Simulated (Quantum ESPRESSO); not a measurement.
**PrTl: the choice of Hubbard U**

Aim: see how far moments and order energies of PrTl move with the Hubbard U, and what each rung costs.

Program: Quantum ESPRESSO 7.5. Level of theory: PBE; plane waves with SSSP 1.3 efficiency PBE potentials, no spin-orbit coupling (settings of the first rung). Results are calculated unless marked as measured.

## Step 1: The structure

Symmetry: Pm-3m, No. 221, cubic system. The conventional cell has a = 3.916 Å, b = 3.916 Å, c = 3.916 Å, α = 90.00°, β = 90.00°, γ = 90.00°. Pr has 8 Tl at 3.39 Å nearest. Nearest to Tl lie 8 Pr at 3.39 Å. Farther neighbours are not listed.

The cell comes from Materials Project 2023-11-01, a database of computed structures, and need not be the stable phase.

## Step 2: Rung 1, start ferro +

ASE passes magmoms on as starting_magnetization. pw.x reads values of 1 or more as Bohr magnetons; where all are smaller, it reads them as fractions of the valence charge.

Contents of pw.py:

```python
from ase import Atoms
from ase.calculators.espresso import Espresso, EspressoProfile

atoms = Atoms(['Pr', 'Tl'],
    cell=[[3.9156306, 0.0, 0.0],
         [0.0, 3.9156306, 0.0],
         [0.0, 0.0, 3.9156306]],
    scaled_positions=[[0.0, 0.0, 0.0],
         [0.5, 0.5, 0.5]],
    pbc=True,
    magmoms=[2.0, 0.0])
input_data = {
    'control': {'calculation': 'scf', 'prefix': 'pwscf', 'outdir': './tmp', 'disk_io': 'nowf', 'tprnfor': True, 'tstress': True},
    'system': {'ecutwfc': 50.0, 'ecutrho': 400.0, 'nbnd': 21, 'occupations': 'smearing', 'smearing': 'fd', 'degauss': 0.00367493, 'nspin': 2},
    'electrons': {'conv_thr': 4e-09, 'electron_maxstep': 150, 'mixing_beta': 0.3},
}
atoms.calc = Espresso(
    profile=EspressoProfile(command='mpirun -n 4 pw.x -nk 4', pseudo_dir='pseudo'),
    pseudopotentials={'Tl': 'Tl_pbe_v1.2.uspp.F.UPF', 'Pr': 'Pr.paw.z_13.atompaw.wentzcovitch.v1.2.upf'},
    input_data=input_data,
    kpts=(8, 8, 8),
    koffset=(0, 0, 0))
atoms.get_potential_energy()
energy = atoms.calc.results['free_energy']
print(f'free energy: {energy:.6f} eV')
print('site moments (muB):', atoms.get_magnetic_moments().round(3))
```

On the command line:

```bash
$ OMP_NUM_THREADS=1 python3 pw.py > pw.log
```

The program printed:

```text
free energy: -8889.422170 eV
site moments (muB): [2.436 0.05 ]

--- espresso.pwo ---
Program PWSCF v.7.5 starts

Warning: card &CELL ignored
Warning: card &FCP ignored
Warning: card &RISM ignored

     file Pr.paw.z_13.atompaw.wentzcovitch.v1.2.upf: wavefunction(s)  6S 0P 5D 0D 0F renormalized
     Message from routine setup:
     using ibrav=0 with symmetry is DISCOURAGED, use correct ibrav instead

     K-points division:     npool     =       4
     Subspace diagonalization in iterative solution of the eigenvalue problem:

     bravais-lattice index     =            0
     lattice parameter (alat)  =       7.3995  a.u.
     unit-cell volume          =     405.1368 (a.u.)^3
     number of atoms/cell      =            2
     number of atomic types    =            2
     number of electrons       =        26.00
     number of Kohn-Sham states=           21
     kinetic-energy cutoff     =      50.0000  Ry
     charge density cutoff     =     400.0000  Ry
     scf convergence threshold =      4.0E-09
     mixing beta               =       0.3000
     number of iterations used =            8  plain     mixing
     Exchange-correlation= SLA  PW   PBE  PBE
                           (   1   4   3   4   0   0   0)

     celldm(1)=   7.399469  celldm(2)=   0.000000  celldm(3)=   0.000000
     celldm(4)=   0.000000  celldm(5)=   0.000000  celldm(6)=   0.000000

     crystal axes: (cart. coord. in units of alat)
               a(1) = (   1.000000   0.000000   0.000000 )
               a(2) = (   0.000000   1.000000   0.000000 )
               a(3) = (   0.000000   0.000000   1.000000 )

     reciprocal axes: (cart. coord. in units 2 pi/alat)
               b(1) = (  1.000000  0.000000  0.000000 )
               b(2) = (  0.000000  1.000000  0.000000 )
               b(3) = (  0.000000  0.000000  1.000000 )

     PseudoPot. # 1 for Pr read from file:
     Pr.paw.z_13.atompaw.wentzcovitch.v1.2.upf
     Pseudo is Projector augmented-wave + core cor, Zval = 13.0

     PseudoPot. # 2 for Tl read from file:
     Tl_pbe_v1.2.uspp.F.UPF
     Pseudo is Ultrasoft + core correction, Zval = 13.0

     atomic species   valence    mass     pseudopotential
     Pr               13.00   140.90766     Pr( 1.00)
     Tl               13.00   204.38000     Tl( 1.00)

     Starting magnetic structure
     atomic species   magnetization
     Pr              0.154
     Tl              0.000

     48 Sym. Ops., with inversion, found

   Cartesian axes

     site n.     atom                  positions (alat units)
         1        Pr     tau(   1) = (   0.0000000   0.0000000   0.0000000  )
         2        Tl     tau(   2) = (   0.5000000   0.5000000   0.5000000  )

     number of k points=    35  Fermi-Dirac smearing, width (Ry)=  0.0037
                       cart. coord. in units 2pi/alat
        k(    1) = (   0.0000000   0.0000000   0.0000000), wk =   0.0019531
        k(    2) = (   0.0000000   0.0000000   0.1250000), wk =   0.0117188
        k(    3) = (   0.0000000   0.0000000   0.2500000), wk =   0.0117188
        k(    4) = (   0.0000000   0.0000000   0.3750000), wk =   0.0117188
        k(    5) = (   0.0000000   0.0000000  -0.5000000), wk =   0.0058594
        [... 30 further k-points ...]

     Dense  grid:    54795 G-vectors     FFT dimensions: (  48,  48,  48)

     Smooth grid:    19381 G-vectors     FFT dimensions: (  36,  36,  36)

     Generating pointlists ...
     new r_m :   0.3572 (alat units)  2.6434 (a.u.) for type    1
     new r_m :   0.3572 (alat units)  2.6434 (a.u.) for type    2

     Initial potential from superposition of free atoms

     starting charge      25.9877, renormalised to      26.0000

     negative rho (up, down):  2.428E-02 2.436E-02
     Starting wfcs are   41 randomized atomic wfcs
     Checking if some PAW data can be deallocated...

     Self-consistent Calculation

     iteration #  1     ecut=    50.00 Ry     beta= 0.30
     Davidson diagonalization with overlap
     ethr =  1.00E-02,  avg # of iterations =  1.5

     negative rho (up, down):  2.448E-02 2.448E-02

     total energy              =    -652.98164948 Ry
     estimated scf accuracy    <       0.81091473 Ry

     total magnetization       =     3.45 Bohr mag/cell
     absolute magnetization    =     3.45 Bohr mag/cell

     iteration #  2     ecut=    50.00 Ry     beta= 0.30
     Davidson diagonalization with overlap
     ethr =  3.12E-03,  avg # of iterations =  4.6

     negative rho (up, down):  2.457E-02 2.455E-02

     total energy              =    -653.26806141 Ry
     estimated scf accuracy    <       2.99563956 Ry

     total magnetization       =     0.79 Bohr mag/cell
     absolute magnetization    =     0.79 Bohr mag/cell

     [... further iterations left out ...]

     iteration # 23     ecut=    50.00 Ry     beta= 0.30
     Davidson diagonalization with overlap
     ethr =  8.14E-11,  avg # of iterations =  2.7

     negative rho (up, down):  2.571E-02 2.546E-02

     total energy              =    -653.36053574 Ry
     estimated scf accuracy    <          4.1E-09 Ry

     total magnetization       =     2.80 Bohr mag/cell
     absolute magnetization    =     2.80 Bohr mag/cell

     iteration # 24     ecut=    50.00 Ry     beta= 0.30
     Davidson diagonalization with overlap
     ethr =  1.60E-11,  avg # of iterations =  3.5

     negative rho (up, down):  2.571E-02 2.546E-02

     Magnetic moment per site  (integrated on atomic sphere of radius R)
     atom   1 (R=0.357)  charge= 10.9582  magn=  2.4364
     atom   2 (R=0.357)  charge= 12.0278  magn=  0.0502

     End of self-consistent calculation

     [... lines left out ...]
     the Fermi energy is    12.0305 ev

!    total energy              =    -653.36053574 Ry
     estimated scf accuracy    <          1.2E-09 Ry
     smearing contrib. (-TS)   =      -0.00720821 Ry
     internal energy E=F+TS    =    -653.35332753 Ry

     The total energy is F=E-TS. E is the sum of the following terms:
     one-electron contribution =     -30.24089699 Ry
     hartree contribution      =      36.94282452 Ry
     xc contribution           =     -74.30055349 Ry
     ewald contribution        =    -166.23636546 Ry
     one-center paw contrib.   =    -419.51833610 Ry

     total magnetization       =     2.80 Bohr mag/cell
     absolute magnetization    =     2.80 Bohr mag/cell

     convergence has been achieved in  24 iterations

     negative rho (up, down):  2.571E-02 2.546E-02

     Forces acting on atoms (cartesian axes, Ry/au):

     atom    1 type  1   force =     0.00000000    0.00000000    0.00000000
     atom    2 type  2   force =     0.00000000    0.00000000    0.00000000

     Total force =     0.000000     Total SCF correction =     0.000000

     Computing stress (Cartesian axis) and pressure

     negative rho (up, down):  2.571E-02 2.546E-02
          total   stress  (Ry/bohr**3)                   (kbar)     P=        3.71
   0.00002521   0.00000000   0.00000000            3.71        0.00        0.00
   0.00000000   0.00002521   0.00000000            0.00        3.71        0.00
   0.00000000   0.00000000   0.00002521            0.00        0.00        3.71

=------------------------------------------------------------------------------=
   JOB DONE.
=------------------------------------------------------------------------------=
```

It took 84 s on 4 MPI ranks of Intel Xeon Platinum 8259CL at 2.50GHz (Skylake/Cascade Lake), shared host; peak memory 0.96 GiB; 5.6 min of CPU time.

Spin moment in the atom's sphere by atom:

```
atom  spin moment in the atom's sphere (μB)
 Pr1                                   2.44
 Tl2                                   0.05
```

This step gave:

```yaml
magnetization: 2.802 μB
final_state: ferromagnetic
```

## Step 3: Rung 1, start antiferro q=(0,0,1/2) +-

The wavevector q is in fractions of the reciprocal vectors of the crystal's primitive cell, as the cells of these inputs are built from it; moments change sign between cells as cos(2π q·R).

Contents of pw.py:

```python
from ase import Atoms
from ase.calculators.espresso import Espresso, EspressoProfile

atoms = Atoms(['Pr', 'Pr', 'Tl', 'Tl'],
    cell=[[3.9156306, 0.0, 0.0],
         [0.0, 3.9156306, 0.0],
         [0.0, 0.0, 7.8312612]],
    scaled_positions=[[0.0, 0.0, 0.0],
         [0.0, 0.0, 0.5],
         [0.5, 0.5, 0.25],
         [0.5, 0.5, 0.75]],
    pbc=True,
    magmoms=[2.0, -2.0, 0.0, 0.0])
input_data = {
    'control': {'calculation': 'scf', 'prefix': 'pwscf', 'outdir': './tmp', 'disk_io': 'nowf', 'tprnfor': True, 'tstress': True},
    'system': {'ecutwfc': 50.0, 'ecutrho': 400.0, 'nbnd': 35, 'occupations': 'smearing', 'smearing': 'fd', 'degauss': 0.00367493, 'nspin': 2},
    'electrons': {'conv_thr': 8e-09, 'electron_maxstep': 150, 'mixing_beta': 0.3},
}
atoms.calc = Espresso(
    profile=EspressoProfile(command='mpirun -n 4 pw.x -nk 4', pseudo_dir='pseudo'),
    pseudopotentials={'Tl': 'Tl_pbe_v1.2.uspp.F.UPF', 'Pr': 'Pr.paw.z_13.atompaw.wentzcovitch.v1.2.upf'},
    input_data=input_data,
    kpts=(8, 8, 4),
    koffset=(0, 0, 0))
atoms.get_potential_energy()
energy = atoms.calc.results['free_energy']
print(f'free energy: {energy:.6f} eV')
print('site moments (muB):', atoms.get_magnetic_moments().round(3))
```

Contents of espresso.pwi:

```
&CONTROL
   calculation      = 'scf'
   tstress          = .true.
   tprnfor          = .true.
   outdir           = './tmp'
   prefix           = 'pwscf'
   disk_io          = 'nowf'
   pseudo_dir       = 'pseudo'
/
&SYSTEM
   nbnd             = 35
   ecutwfc          = 50.0
   ecutrho          = 400.0
   occupations      = 'smearing'
   degauss          = 0.00367493
   smearing         = 'fd'
   nspin            = 2
   starting_magnetization(1) = 2.0
   starting_magnetization(2) = -2.0
   starting_magnetization(3) = 0.0
   ntyp             = 3
   nat              = 4
   ibrav            = 0
/
&ELECTRONS
   electron_maxstep = 150
   conv_thr         = 8e-09
   mixing_beta      = 0.3
/
&IONS
/
&CELL
/
&FCP
/
&RISM
/
ATOMIC_SPECIES
Pr  140.90766 Pr.paw.z_13.atompaw.wentzcovitch.v1.2.upf
Pr1 140.90766 Pr.paw.z_13.atompaw.wentzcovitch.v1.2.upf
Tl  204.38 Tl_pbe_v1.2.uspp.F.UPF

K_POINTS automatic
8 8 4  0 0 0

CELL_PARAMETERS angstrom
3.91563060000000 0.00000000000000 0.00000000000000
0.00000000000000 3.91563060000000 0.00000000000000
0.00000000000000 0.00000000000000 7.83126120000000

ATOMIC_POSITIONS angstrom
Pr  0.0000000000 0.0000000000 0.0000000000  
Pr1 0.0000000000 0.0000000000 3.9156306000  
Tl  1.9578153000 1.9578153000 1.9578153000  
Tl  1.9578153000 1.9578153000 5.8734459000
```

On the command line:

```bash
$ OMP_NUM_THREADS=1 python3 pw.py > pw.log
```

The program printed:

```text
     [... lines left out ...]
--- espresso.pwo ---
Program PWSCF v.7.5 starts
     [... lines left out ...]
     number of atoms/cell      =            4
     [... lines left out ...]
     number of electrons       =        52.00
     number of Kohn-Sham states=           35
     kinetic-energy cutoff     =      50.0000  Ry
     charge density cutoff     =     400.0000  Ry
     scf convergence threshold =      8.0E-09
     [... lines left out ...]
     16 Sym. Ops., with inversion, found
     [... lines left out ...]
     number of k points=    45  Fermi-Dirac smearing, width (Ry)=  0.0037
     [... lines left out ...]
     iteration # 70     ecut=    50.00 Ry     beta= 0.30
     [... lines left out ...]
     Magnetic moment per site  (integrated on atomic sphere of radius R)
     atom   1 (R=0.357)  charge= 10.9515  magn=  2.3685
     atom   2 (R=0.357)  charge= 10.9515  magn= -2.3691
     atom   3 (R=0.357)  charge= 12.0331  magn= -0.0000
     atom   4 (R=0.357)  charge= 12.0331  magn= -0.0000
     [... lines left out ...]
     the Fermi energy is    12.0471 ev
!    total energy              =   -1306.71626768 Ry
     estimated scf accuracy    <          4.9E-09 Ry
     smearing contrib. (-TS)   =      -0.01639193 Ry
     [... lines left out ...]
     total magnetization       =    -0.00 Bohr mag/cell
     absolute magnetization    =     5.27 Bohr mag/cell
     convergence has been achieved in  70 iterations
     [... lines left out ...]
     Total force =     0.000058     Total SCF correction =     0.000163
     [... lines left out ...]
```

Run time: 13 min. Hardware: 4 MPI ranks; peak memory 1.8 GiB.

The run was cut off at the time limit after its SCF loop had closed; no result of it is taken.

## Step 4: Rung 2, start ferro +

Contents of pw.in:

```
&CONTROL
  calculation = 'scf'
  prefix = 'pwscf'
  outdir = './tmp'
  pseudo_dir = './pseudo'
  disk_io = 'nowf'
  tprnfor = .true.
  tstress = .true.
/
&SYSTEM
  ibrav = 0
  nat = 2
  ntyp = 2
  ecutwfc = 50
  ecutrho = 400
  nbnd = 21
  occupations = 'smearing'
  smearing = 'fd'
  degauss = 0.00367493
  nspin = 2
  starting_magnetization(1) = 0.1538
  starting_magnetization(2) = 0
/
&ELECTRONS
  conv_thr = 4d-09
  electron_maxstep = 150
  mixing_beta = 0.3
/
ATOMIC_SPECIES
Pr    140.9077 Pr.paw.z_13.atompaw.wentzcovitch.v1.2.upf
Tl    204.3800 Tl_pbe_v1.2.uspp.F.UPF
CELL_PARAMETERS bohr
   7.3994694392    0.0000000000    0.0000000000
   0.0000000000    7.3994694392    0.0000000000
   0.0000000000    0.0000000000    7.3994694392
ATOMIC_POSITIONS crystal
Pr      0.0000000000    0.0000000000    0.0000000000
Tl      0.5000000000    0.5000000000    0.5000000000
K_POINTS automatic
8 8 8 0 0 0
HUBBARD {atomic}
U Pr-4f 1.5000
```

On the command line:

```bash
$ OMP_NUM_THREADS=1 mpirun -n 4 pw.x -nk 4 -in pw.in > pw.out
```

The program printed:

```text
     [... lines left out ...]
Program PWSCF v.7.5 starts
     [... lines left out ...]
     number of atoms/cell      =            2
     [... lines left out ...]
     number of electrons       =        26.00
     number of Kohn-Sham states=           21
     kinetic-energy cutoff     =      50.0000  Ry
     charge density cutoff     =     400.0000  Ry
     scf convergence threshold =      4.0E-09
     [... lines left out ...]
     48 Sym. Ops., with inversion, found
     [... lines left out ...]
     number of k points=    35  Fermi-Dirac smearing, width (Ry)=  0.0037
     [... lines left out ...]
     iteration # 18     ecut=    50.00 Ry     beta= 0.30
     [... lines left out ...]
     Magnetic moment per site  (integrated on atomic sphere of radius R)
     atom   1 (R=0.357)  charge= 10.9620  magn=  2.4984
     atom   2 (R=0.357)  charge= 12.0286  magn=  0.0651
     [... lines left out ...]
     Tr[ns(  1)] (up, down, total) =   2.37100  0.04484  2.41584
     [... lines left out ...]
     the Fermi energy is    11.9695 ev
!    total energy              =    -653.29571953 Ry
     estimated scf accuracy    <          1.2E-09 Ry
     smearing contrib. (-TS)   =      -0.00789870 Ry
     [... lines left out ...]
     total magnetization       =     2.92 Bohr mag/cell
     absolute magnetization    =     2.92 Bohr mag/cell
     convergence has been achieved in  18 iterations
     [... lines left out ...]
     Total force =     0.000000     Total SCF correction =     0.000000
     [... lines left out ...]
          total   stress  (Ry/bohr**3)                   (kbar)     P=       10.23
     [... lines left out ...]
```

The job ended after 69 s (4 MPI ranks; peak memory 0.91 GiB; 4.6 min of CPU time).

This step gave:

* magnetization: 2.917 μB
* final state: ferromagnetic
* largest moment: 2.498 μB

## Step 5: Rung 2, start antiferro q=(0,0,1/2) +-

Contents of pw.in:

```
&CONTROL
  calculation = 'scf'
  prefix = 'pwscf'
  outdir = './tmp'
  pseudo_dir = './pseudo'
  disk_io = 'nowf'
  tprnfor = .true.
  tstress = .true.
/
&SYSTEM
  ibrav = 0
  nat = 4
  ntyp = 3
  ecutwfc = 50
  ecutrho = 400
  nbnd = 35
  occupations = 'smearing'
  smearing = 'fd'
  degauss = 0.00367493
  nspin = 2
  starting_magnetization(1) = 0.1538
  starting_magnetization(2) = -0.1538
  starting_magnetization(3) = 0
/
&ELECTRONS
  conv_thr = 8d-09
  electron_maxstep = 150
  mixing_beta = 0.3
/
ATOMIC_SPECIES
Pr1   140.9077 Pr.paw.z_13.atompaw.wentzcovitch.v1.2.upf
Pr2   140.9077 Pr.paw.z_13.atompaw.wentzcovitch.v1.2.upf
Tl    204.3800 Tl_pbe_v1.2.uspp.F.UPF
CELL_PARAMETERS bohr
   7.3994694392    0.0000000000    0.0000000000
   0.0000000000    7.3994694392    0.0000000000
   0.0000000000    0.0000000000   14.7989388784
ATOMIC_POSITIONS crystal
Pr1     0.0000000000    0.0000000000    0.0000000000
Pr2     0.0000000000    0.0000000000    0.5000000000
Tl      0.5000000000    0.5000000000    0.2500000000
Tl      0.5000000000    0.5000000000    0.7500000000
K_POINTS automatic
8 8 4 0 0 0
HUBBARD {atomic}
U Pr1-4f 1.5000
U Pr2-4f 1.5000
```

The program printed:

```text
     [... lines left out ...]
Program PWSCF v.7.5 starts
     [... lines left out ...]
     number of atoms/cell      =            4
     [... lines left out ...]
     number of electrons       =        52.00
     number of Kohn-Sham states=           35
     kinetic-energy cutoff     =      50.0000  Ry
     charge density cutoff     =     400.0000  Ry
     scf convergence threshold =      8.0E-09
     [... lines left out ...]
     16 Sym. Ops., with inversion, found
     [... lines left out ...]
     number of k points=    45  Fermi-Dirac smearing, width (Ry)=  0.0037
     [... lines left out ...]
     iteration # 47     ecut=    50.00 Ry     beta= 0.30
     [... lines left out ...]
     Magnetic moment per site  (integrated on atomic sphere of radius R)
     atom   1 (R=0.357)  charge= 10.9464  magn=  2.3796
     atom   2 (R=0.357)  charge= 10.9384  magn= -2.3467
     atom   3 (R=0.357)  charge= 12.0329  magn=  0.0068
     atom   4 (R=0.357)  charge= 12.0329  magn=  0.0068
     [... lines left out ...]
     Tr[ns(  1)] (up, down, total) =   2.32249  0.04913  2.37162
     [... lines left out ...]
     Tr[ns(  2)] (up, down, total) =   0.05520  2.27564  2.33084
     [... lines left out ...]
     the Fermi energy is    12.0904 ev
!    total energy              =   -1306.63871512 Ry
     estimated scf accuracy    <          6.5E-10 Ry
     smearing contrib. (-TS)   =      -0.01080310 Ry
     [... lines left out ...]
     total magnetization       =     0.06 Bohr mag/cell
     absolute magnetization    =     5.24 Bohr mag/cell
     convergence has been achieved in  47 iterations
     [... lines left out ...]
     Total force =     0.001182     Total SCF correction =     0.000040
     [... lines left out ...]
          total   stress  (Ry/bohr**3)                   (kbar)     P=       14.97
     [... lines left out ...]
```

Wall time 9.3 min (4 MPI ranks); peak memory 1.8 GiB.

Read from the output:

| Property | Result |
| --- | --- |
| magnetization | 0.056 μB |
| final state | antiferromagnetic |
| largest moment | 2.380 μB |

[end of part 1 of 3]

[Logs and program files are shortened in this print: banners, set-up blocks, solver, clock and traceback lines can be left out without a mark of their own.]

[Logs are printed without paths, hosts, clocks, repeated set-up lines and the standing remarks that a program may print on its own settings, such as how far it seeks lower states.]

[Hosts, paths, dates, database ids (printed as entryN), source tags and the programs' standing remarks are cut or masked in the printed files.]

[Where a cell is said to come from a database of computed structures, the database is the Materials Project.]
